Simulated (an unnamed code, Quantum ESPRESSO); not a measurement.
# Aluminum: vibrational entropy S against temperature, fitted and tested on a withheld row

System: Aluminum, 1 Al in the cell, space group Fm-3m. Cell as run: a = 2.852, b = 2.852, c = 2.852 Å, angles 60.0, 60.0, 60.0°, 1 atoms.

Method: DFT PBE, scalar-relativistic, plane waves, PseudoDojo norm-conserving pseudopotentials (Quantum ESPRESSO 7.5). Settings shared by all rows: cutoff 32 Ry, 16×16×16 k-mesh, Marzari-Vanderbilt occupations, smearing width 0.02 Ry, 4×4×4 q-mesh, acoustic sum rule “crystal”, DOS mesh 19×19×19. λ is 0.40 by Gaussian broadening on the dense mesh and 0.43 by the unnamed code's sums without a broadening; neither is converged in the meshes. These are harmonic frequencies at zero temperature: anharmonic shifts and linewidths and thermal expansion are left out. The relaxation ran at 32 Ry, under the 40 Ry recommended for these files; the stress of so short a basis can leave the cell about one per cent too small. The cutoff lies under the value recommended for these files.

Harmonic thermodynamic functions per atom, summed over the density of states scaled to three modes an atom; melting is ignored.

The table, with one value held back:

```
temperature (K)  vibrational entropy S (J/mol-atom/K)
              0                                  0.00
             50                                  1.11
            100                                  6.45
            200                                 18.18
            300                                 27.00
            400                                     ?
            500                                 39.04
            600                                 43.46
            700                                 47.23
            800                                 50.52
            900                                 53.42
           1000                                 56.02
```

Q: What vibrational entropy S should the row at temperature = 400 K hold? Fit a suitable law to the other rows.

**Law.** At high temperature the harmonic entropy is S = 3R [ln(T/θ₀) + 1] + b/T², with kθ₀ the geometric mean of ħω, so S − 3R ln T is a straight line in 1/T² (3R = 24.943 J/(mol K), T in K). Only rows from 300 K up are used. In symbols, S − 3R ln T = c0 + c1 (10⁴/T²), with vibrational entropy S in J/mol-atom/K.

**Fit.** Least squares on 7 rows: the means are 0.0338953 for 10⁴/T² and -116.04 for S − 3R ln T; the sums about the means are Sxx = 0.00758787 and Sxy = 0.0756085. So c1 = Sxy/Sxx = 9.9644 and c0 = -116.04 − c1 × 0.0338953 = -116.377.

| temperature (K) | 10⁴/T² | S − 3R ln T | computed | fit | computed − fit |
| --- | --- | --- | --- | --- | --- |
| 300 | 0.11111 | -115.2717 | 27.00 | 27.002 | -0.002 |
| 500 | 0.04 | -115.9735 | 39.04 | 39.035 | 0.005 |
| 600 | 0.027778 | -116.1012 | 43.46 | 43.461 | -0.001 |
| 700 | 0.020408 | -116.1762 | 47.23 | 47.233 | -0.003 |
| 800 | 0.015625 | -116.2169 | 50.52 | 50.516 | 0.004 |
| 900 | 0.012346 | -116.2549 | 53.42 | 53.421 | -0.001 |
| 1000 | 0.01 | -116.2829 | 56.02 | 56.026 | -0.006 |

The intercept is 3R (1 − ln θ₀), so θ₀ = exp(1 − c0/3R) = 289 K, or 201 cm⁻¹.

**Prediction.** At temperature = 400 K, 10⁴/T² = 0.0625, the fit gives S − 3R ln T = -115.7542, so the law predicts 33.693 J/mol-atom/K. The computed value is 33.70 J/mol-atom/K, within one unit of its last digit of the prediction. The row lies between fitted rows, so this is an interpolation.

Measured cost of this study's runs, whether or not they are used above (PBE, Al, 1 atom, k-mesh 16×16×16, cutoff 32 Ry, q-mesh 4×4×4), on shared hosts:

| program | run | hardware | wall time |
| --- | --- | --- | --- |
| Quantum ESPRESSO's ph.x | phonons by linear response | 4 MPI ranks of Arm Neoverse N1 | 5.5 min |
| Quantum ESPRESSO's matdyn.x | phonon density of states, Eliashberg function | 1 thread of Arm Neoverse N1 | 23 s |

Each time is that of one step. Some steps read the files of earlier runs, which need not all be listed here.

[Host names and launcher messages were left out of these logs when they were recorded.]

[Logs are printed without paths, hosts, clocks, repeated set-up lines and the standing remarks that a program may print on its own settings, such as how far it seeks lower states.]

[Hosts, paths, dates, database ids (printed as entryN), source tags and the programs' standing remarks are cut or masked in the printed files.]
